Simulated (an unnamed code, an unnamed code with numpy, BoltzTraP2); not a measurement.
# How the level of theory moves the band edges of AlP

Which level of theory is worth its cost for the band edges of AlP?

Program: the unnamed code. Level of theory: DFT LDA, scalar-relativistic, plane waves, PAW, in the first sound run; inputs show where later runs differ. Results are calculated unless marked as measured.

Report form: the programs' logs are mostly left out.

The database entry behind the starting cell differs from later determinations by our own check (0.1 to 0.3 % short, probably kX units), so it need not match the best structure at ambient conditions.

**1. The starting structure**

Symmetry: F-43m, No. 216, cubic system. The conventional cell has a = 5.451 Å, b = 5.451 Å, c = 5.451 Å, α = 90.00°, β = 90.00°, γ = 90.00°. Nearest to Al lie 4 P at 2.36 Å. P has 4 Al at 2.36 Å nearest. Farther neighbours are not listed.

**2. Run at the given cell**

The cell keeps its given size, so that the results do not carry the functional's error in volume. Symmetry or small forces leave the ions in place.

input.yaml reads:

```yaml
crystal:
  lattice:
    - [0.0, 2.7255, 2.7255]
    - [2.7255, 0.0, 2.7255]
    - [2.7255, 2.7255, 0.0]
  atoms:
    - { symbol: Al, position: [0.0, 0.0, 0.0] }
    - { symbol: P, position: [0.75, 0.75, 0.75] }
kpoints:
  mp_grid: { grid: [8, 8, 8] }
hamiltonian:
  xc: lda
scf:
  occupations: { method: gaussian, width: 0.02 }
output:
  forces: true
  stress: true
  eigenvalues: true
  populations: true
  write_density: true
  write_potential: true
  elf: true
  volumetric_format: npy
```

Started as:

```
> dft run input.yaml --threads 2 --pin off --max-ram 5120MiB --backend cpu --events-out ev --progress --plain --runs-dir out
```

Run time: 0.97 s. Hardware: 2 threads of Arm Neoverse V1, shared host; peak memory 0.27 GiB.

This step gave:

| Quantity | Value |
| --- | --- |
| free energy | -1240.0404 eV |
| pressure | -0.8308 GPa |
| energy per atom | -620.0202 eV |
| volume per atom | 20.25 Å³ |
| VBM k | 0, 0, 0 |
| CBM k | 0, -0.5, -0.5 |
| gap on the ground-state mesh | 1.437 eV |
| direct gap on the ground-state mesh | 3.148 eV |

At this level the gap is 1.44 eV on the k-mesh of the self-consistent run, which can miss the band edges.

**3. Curvature at the band edges**

Central differences along 13 directions give the curvature at each extremum. Two step lengths are used, which the caption names.

input.yaml, the sections that differ from step 2:

```yaml
scf:
  occupations: { method: gaussian, width: 0.01 }
  n_extra_bands: 8
output:
  eigenvalues: true
  eigenstates:
    kpoints:
      - [0.0, -0.5, -0.5]
      - [0.0, -0.496529786, -0.496529786]
      - [0.003470214, -0.5, -0.496529786]
      - [0.003470214, -0.496529786, -0.5]
      - [0.002453812, -0.497546188, -0.495092376]
      - [-0.002453812, -0.497546188, -0.5]
      - [0.002453812, -0.495092376, -0.497546188]
      - [-0.002453812, -0.5, -0.497546188]
      [... 98 more points cut here ...]
checkpoint:
  read: start.run
  write: ck
  compress: false
  write_wavefunctions: false
  write_every: 100000
# crystal, kpoints, hamiltonian: as in step 2
```

Elapsed: 2.5 s, on 2 threads; peak memory 0.26 GiB; 4.7 s of CPU time.

Numbers from this step:

| Quantity | Value |
| --- | --- |
| gap | 1.438 eV |
| least direct gap at the extrema | 3.148 eV |

Principal masses from central differences at 0.008 and 0.03 1/Å; none where several bands meet, where no mass tensor could be fitted or where the gap at the point is too small for a parabola. Band extrema:

| band | point | k1 | k2 | k3 | valleys in the zone | degeneracy | E - E_VBM (eV) | direct gap there (eV) | m1 (m_e) | m2 (m_e) | m3 (m_e) | DOS mass of one valley (m_e) | conductivity mass (m_e) | non-parabolicity (1/eV) |
| --- | --- | --- | --- | --- | --- | --- | --- | --- | --- | --- | --- | --- | --- | --- |
| conduction | X | 0 | -0.5 | -0.5 | 3 | 1 | 1.438 | 3.562 | 0.243 | 0.243 | 0.78 | 0.358 | 0.315 | - |
| valence | Γ | 0 | 0 | 0 | 1 | 3 | 0 | 3.148 | - | - | - | - | - | - |

The refined gap is 1.438 eV, within a few meV of the value on the ground-state mesh. The valence top is threefold here, which spin–orbit coupling would split.

**4. Self-consistent run, PBE**

The same cell under PBE, with the cutoff that its files recommend.

This step: DFT PBE, scalar-relativistic, plane waves, norm-conserving pseudopotentials (unnamed code).

input.yaml, the sections that differ from step 3:

```yaml
hamiltonian:
  xc: pbe
  pseudopotentials: { kind: nc }
scf:
  occupations: { method: gaussian, width: 0.01 }
output:
  forces: true
  stress: true
  eigenvalues: true
  populations: true
# crystal, kpoints: as in step 3
# checkpoint: removed
```

The job ended after 1.4 s (2 threads; peak memory 0.28 GiB).

Numbers from this step:

```yaml
free_energy: -356.9728 eV
pressure: 2.651 GPa
energy_per_atom: -178.4864 eV
gap_on_the_ground_state_mesh: 1.570 eV
direct_gap_on_the_ground_state_mesh: 3.326 eV
```

At this level the gap is 1.57 eV on the k-mesh of the self-consistent run, which can miss the band edges.

**5. Curvature at the band edges, PBE**

Against step 3, at the same geometry, the functional, the potentials and the cutoff change.

input.yaml, the sections that differ from step 4:

```yaml
scf:
  occupations: { method: gaussian, width: 0.01 }
  n_extra_bands: 8
output:
  eigenvalues: true
  eigenstates:
    kpoints:
      - [0.0, -0.5, -0.5]
      - [0.0, -0.496529786, -0.496529786]
      - [0.003470214, -0.5, -0.496529786]
      - [0.003470214, -0.496529786, -0.5]
      - [0.002453812, -0.497546188, -0.495092376]
      - [-0.002453812, -0.497546188, -0.5]
      - [0.002453812, -0.495092376, -0.497546188]
      - [-0.002453812, -0.5, -0.497546188]
      [... 98 more points cut here ...]
checkpoint:
  read: start.run
  write: ck
  compress: false
  write_wavefunctions: false
  write_every: 100000
# crystal, kpoints, hamiltonian: as in step 4
```

Total energies of two functionals don't compare. Total energies from different potential files don't compare.

The job ended after 4.2 s (2 threads; peak memory 0.28 GiB).

Numbers from this step:

- gap: 1.571 eV
- least direct gap at the extrema: 3.326 eV

Principal masses from central differences at 0.008 and 0.03 1/Å; none where several bands meet, where no mass tensor could be fitted or where the gap at the point is too small for a parabola. Band extrema:

| band | point | k1 | k2 | k3 | valleys in the zone | degeneracy | E - E_VBM (eV) | direct gap there (eV) | m1 (m_e) | m2 (m_e) | m3 (m_e) | DOS mass of one valley (m_e) | conductivity mass (m_e) | non-parabolicity (1/eV) |
| --- | --- | --- | --- | --- | --- | --- | --- | --- | --- | --- | --- | --- | --- | --- |
| conduction | X | 0 | -0.5 | -0.5 | 3 | 1 | 1.571 | 3.682 | 0.248 | 0.248 | 0.784 | 0.364 | 0.321 | - |
| valence | Γ | 0 | 0 | 0 | 1 | 3 | 0 | 3.326 | - | - | - | - | - | - |

The gap goes from 1.44 eV at the first level to 1.57 eV.

**6. The levels side by side**

This step: a comparison of the levels above (unnamed code with numpy post-processing).

Conductivity masses. Electrons: from the curvature at the edge. Holes: thermal values at 300 K, over all valleys and branches. CPU times add up the ground-state, band and mass runs of each level on shared hosts; where the first level's ground state is a relaxation, they do not compare like with like.

| level | gap (eV) | VBM | CBM | electron conductivity mass (mₑ) | hole conductivity mass (mₑ) | CPU (s) |
| --- | --- | --- | --- | --- | --- | --- |
| LDA, PAW | 1.438 | Γ | X | 0.315 | 0.533 | 16 |
| PBE, norm-conserving pseudopotentials | 1.571 | Γ | X | 0.321 | 0.545 | 28 |

**7. Summary of results**

| Quantity | Value |
| --- | --- |
| LDA, PAW | gap 1.44 eV, Γ to X, electron conductivity mass 0.315 mₑ |
| PBE, norm-conserving pseudopotentials | gap 1.57 eV, Γ to X, electron conductivity mass 0.321 mₑ |

In words: The electron mass moves less than the gap (0.32 to 0.32 mₑ), so the choice among these levels matters little for it. At the common cell the levels leave pressures from -0.8 to 2.7 GPa; each relaxed on its own would give another gap. Every level here is semilocal, and such functionals tend to give gaps that are too small, so their spread is no measure of the error. All levels share one cell, so the differences come from the level of theory, with the cutoffs and files that go with it.

[Launcher and loader lines and one remark on files are left out of these logs.]

[Logs are printed without paths, hosts, clocks, repeated set-up lines and the standing remarks that a program may print on its own settings, such as how far it seeks lower states.]

[Hosts, paths, dates, database ids (printed as entryN), source tags and the programs' standing remarks are cut or masked in the printed files.]
